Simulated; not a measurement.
# Collinear magnetic orders of GdSbPd, part 2 of 2

A self-consistent run ends on one state, which hangs on the start. Several orders of GdSbPd are therefore started and their energies compared.

Plane-wave spin-polarised DFT; first run at PBEsol with U = 6 eV on Gd f; each input names its own settings.

So far, largest site moment (μB): step 2 (order 1, typed as ferro ++) 7.06; step 3 (order 2, typed as antiferro +−) 7.07.

In doubt: couplings from runs with rigid moments are approximate, which bears on exchange couplings and what follows from them.

## 5. Start 4: antiferro q=(0,1/2,0) +−+−

Level of this step: PBEsol with U = 6 eV on Gd f; plane-wave spin-polarised DFT, collinear, default PAW files, self-consistent single point.

The cell is doubled to 12 atoms to hold this order.

input.yaml

```yaml
crystal:
  lattice:
    - [4.5925769966, 0.0, 0.0]
    - [-4.5925769966, 7.9545766958, 0.0]
    - [0.0, 0.0, 7.52517552]
  atoms:
    - { symbol: Gd, position: [0.0, 0.0, 0.49776405], spin: 7.0 }
    - { symbol: Gd, position: [0.0, 0.5, 0.49776405], spin: -7.0 }
    - { symbol: Gd, position: [0.0, 0.0, 0.99776405], spin: 7.0 }
    - { symbol: Gd, position: [0.0, 0.5, 0.99776405], spin: -7.0 }
    - { symbol: Sb, position: [0.33333333, 0.333333335, 0.72429102] }
    - { symbol: Sb, position: [0.33333333, 0.833333335, 0.72429102] }
    - { symbol: Sb, position: [0.66666667, 0.166666665, 0.22429102] }
    - { symbol: Sb, position: [0.66666667, 0.666666665, 0.22429102] }
    - { symbol: Pd, position: [0.66666667, 0.166666665, 0.82272491] }
    - { symbol: Pd, position: [0.66666667, 0.666666665, 0.82272491] }
    - { symbol: Pd, position: [0.33333333, 0.333333335, 0.32272491] }
    - { symbol: Pd, position: [0.33333333, 0.833333335, 0.32272491] }
magnetization:
  spin_polarized: true
kpoints:
  mp_grid: { grid: [10, 5, 6] }
hamiltonian:
  xc: pbesol
  hubbard:
    sites: [{ species: Gd, l: f, u_eff: 6.0 }]
    projectors: ortho-atomic
scf:
  occupations: { method: fermi_dirac, width: 0.05 }
checkpoint:
  write: ground.run
  compress: false
  write_wavefunctions: false
  write_every: 100000
```

On the command line:

```
> dft run input.yaml --threads 4 --pin off --max-ram 8192MiB --backend cpu --events-out ev --progress --plain --runs-dir out
```

Numbers of over 12 decimals in the logs are rounded to 6 here.

What it wrote:

```text
Engine: dft, aarch64-unknown-linux-gnu
Pseudopotentials: kind: paw
Pseudopotential: Gd, paw, valence charge 18, recommended cutoff 420 eV (normal), Gd.paw
Pseudopotential: Sb, paw, valence charge 15, recommended cutoff 420 eV (normal), Sb.paw
Pseudopotential: Pd, paw, valence charge 18, recommended cutoff 420 eV (normal), Pd.paw
Functional definition: PBEsol
  exchange = pbesol_x
  correlation = pbesol_c
Crystal: 12 atoms, lattice volume = 274.910 Å³
Basis set: ecut = 420 eV, 5429 PW (Γ)
[...]
SCF iter  10: F=—  HF=-90183.239590 eV  |F-HF|=—  |Δ(HF+E_count)|=   4.72e-4  Δρ=5.61e-5 (↑5.61e-5 ↓5.61e-5)  dr2=5.56e-5  dr2_m=7.09e-7  M=0.000 μB ∫|m|=29.222 μB  β_m=0.93  ethr=1.23e-6  ⟨swp⟩=2.0  Hψ=24172  notcnv=0
SCF iter  11: F=—  HF=-90183.239579 eV  |F-HF|=—  |Δ(HF+E_count)|=   1.07e-5  Δρ=1.02e-5 (↑1.01e-5 ↓1.02e-5)  dr2=1.57e-6  dr2_m=1.71e-8  M=-0.000 μB ∫|m|=29.221 μB  β_m=0.97  ethr=2.72e-8  ⟨swp⟩=2.2  Hψ=27563  notcnv=0
Initial density: handed on by an earlier stage of this run
```

It took 6.5 min on 4 threads of Arm Neoverse V1, shared host; peak memory 4.7 GiB.

Residual by cycle:

cycle, log10 residual and a bar from the least value:
```
        1        3.0 ##############################
        2        1.3 ########################
        3        0.7 ######################
        4        0.1 ####################
        5       -0.6 ##################
        6       -1.0 ################
        7       -1.4 ###############
        8       -2.0 #############
        9       -2.6 ###########
       10       -4.3 #####
       11       -5.8
```

The run was cut off at its time limit.

After 11 cycles the residual stands at 1.6e-6.

## 6. Order 5, typed as antiferro q=(0,0,1/2) +−+−

A self-consistent run from these starting moments shows which magnetic state they lead to.

The cell is doubled to 12 atoms to hold this order.

input.yaml, the sections that differ from step 5:

```yaml
crystal:
  lattice:
    - [4.5925769966, 0.0, 0.0]
    - [-2.2962884983, 3.9772883479, 0.0]
    - [0.0, 0.0, 15.05035104]
  atoms:
    - { symbol: Gd, position: [0.0, 0.0, 0.248882025], spin: 7.0 }
    - { symbol: Gd, position: [0.0, 0.0, 0.748882025], spin: -7.0 }
    - { symbol: Gd, position: [0.0, 0.0, 0.498882025], spin: 7.0 }
    - { symbol: Gd, position: [0.0, 0.0, 0.998882025], spin: -7.0 }
    - { symbol: Sb, position: [0.33333333, 0.66666667, 0.36214551] }
    - { symbol: Sb, position: [0.33333333, 0.66666667, 0.86214551] }
    - { symbol: Sb, position: [0.66666667, 0.33333333, 0.11214551] }
    - { symbol: Sb, position: [0.66666667, 0.33333333, 0.61214551] }
    - { symbol: Pd, position: [0.66666667, 0.33333333, 0.411362455] }
    - { symbol: Pd, position: [0.66666667, 0.33333333, 0.911362455] }
    - { symbol: Pd, position: [0.33333333, 0.66666667, 0.161362455] }
    - { symbol: Pd, position: [0.33333333, 0.66666667, 0.661362455] }
kpoints:
  mp_grid: { grid: [10, 10, 3] }
# magnetization, hamiltonian, scf, checkpoint: as in step 5
```

What it wrote:

```text
[...]
Crystal: 12 atoms, lattice volume = 274.910 Å³
Basis set: ecut = 420 eV, 5433 PW (Γ)
Bands: 140, of which v1, the nominal top of the filled ones, is band 102 counted from 1 (101 counted from 0)
Symmetry: 6 space group operations
[...]
k-points: 36 of 300 (time reversal used)
[...]
Free energy (F): -90183.221292 eV
[...]
Internal energy: -90183.208283 eV  (E = F + TS)
E sigma→0 (E₀):  -90183.214787 eV
Entropy (-TS):   -0.013009 eV (-1.084 meV/atom)
Fermi energy:    15.038999 eV
[...]
Occupation matrices written to <dir>
[key lines of the parts left out:]
SCF converged after 18 iterations (11 of them in the search for the orbital order of the open f shells)
Magnetization: -0.0000 μB (102.0000 up, 102.0000 down)
```

Run time: 5 min. Hardware: 4 threads; peak memory 2.9 GiB; 20 min of CPU time.

The run ends antiferromagnetic, with moments up to 7.07 μB, 0.927 meV an atom below the first run in free energy.

## 7. Energies of the orders

Lowest of the starts tried; no proof of the ground state. Ranking, by row:

```csv
typed order,final state,order kept,energy over the lowest (meV an atom),energy (meV a magnetic atom),largest moment (μB),net moment (μB a cell),atoms
antiferro +-,antiferromagnetic,yes,0,0,7.07,0,6
"antiferro q=(0,0,1/2) +-+-",antiferromagnetic,yes,0.135,0.405,7.066,0,12
ferro ++,ferromagnetic,yes,1.062,3.185,7.056,14.09,6
```

## 8. Check by the couplings

Couplings from a run on the lowest state (rigid moments), the nearest shells, then any above a tenth of the largest J:

```csv
pair,distance (Å),mean J (meV),range within the shell (meV)
Gd–Gd,3.76,0.493,0
Gd–Gd,4.59,-0.256,0
Gd–Gd,5.94,-0.179,0
Gd–Gd,7.53,0.112,0
Gd–Gd,7.95,-0.0456,0
Gd–Gd,8.80,-0.0620,0.079
Gd–Gd,8.82,-0.0434,0
Gd–Gd,9.19,-0.0106,0
```

With E = −Σ J e·e over ordered pairs, summed pair by pair out to 11.29 Å, the orders cost (meV a magnetic atom):

```csv
typed order,self-consistent,from the couplings
antiferro +-,0.0,0.0
"antiferro q=(0,0,1/2) +-+-",0.4,0.9
ferro ++,3.2,4.2
```

## 9. Outcome

```yaml
lowest_of_the_finished_runs: antiferromagnetic (typed antiferro +−)
largest_site_moment_in_that_state: 7.07 μB
net_moment_a_cell_in_that_state: 0 μB
next_state: antiferromagnetic, 0.405 meV a magnetic atom higher
```

**Reading.** Of the runs that finished, the antiferromagnetic state from the start «antiferro +−» lies lowest, with moments up to 7.07 μB, 0.41 meV a magnetic atom below the next, another antiferromagnetic state. The two lowest states lie so close that the mesh, the functional or spin–orbit coupling could swap them. The moments on Gd change by no more than 1 % between the orders, so they keep their size. A coupling run on the lowest state with moments reads a negative rotation (-6.1 meV a cell at q = (0.00, -0.50, 0.00) of its cell, a point of a coarse mesh), so another order, collinear or not, may lie lower; for orders in the ranking the self-consistent energies outweigh this reading. The couplings rank the orders as the self-consistent runs do; the largest miss is 0.974 meV, on an order at 3.19 meV. Not in the ranking, since the run did not finish: «antiferro q=(0,1/2,0) +−−+» and «antiferro q=(0,1/2,0) +−+−». When it was cut, «antiferro q=(0,1/2,0) +−+−» had a Harris–Foulkes energy 1.4 meV an atom below the lowest ranked state, so the ranking may miss the ground state. These are free energies at a smearing of 0.05 eV; extrapolated to zero width the step to the next state is 0.537 meV a magnetic atom.

Caveats: Only free energies at a smearing of 0.05 eV are compared; with states at the Fermi level the differences shift at zero width. Only 3 distinct end states were reached, which is no proof of the ground state: further patterns and wavevectors are not in the ranking. The cell is a computed entry of a database, at its computed volume; whether it is the phase that this substance takes at low temperature was not checked, so the results belong to this structure alone. The 4f shell is half filled, so it carries no orbital moment to first order.

[Logs and program files are shortened in this print: banners, set-up blocks, solver, clock and traceback lines can be left out without a mark of their own.]

[Logs are printed without paths, hosts, clocks, repeated set-up lines and the standing remarks that a program may print on its own settings, such as how far it seeks lower states.]

[Hosts, paths, dates, database ids (printed as entryN), source tags and the programs' standing remarks are cut or masked in the printed files.]

[Where a cell is said to come from a database of computed structures, the database is the Materials Project.]
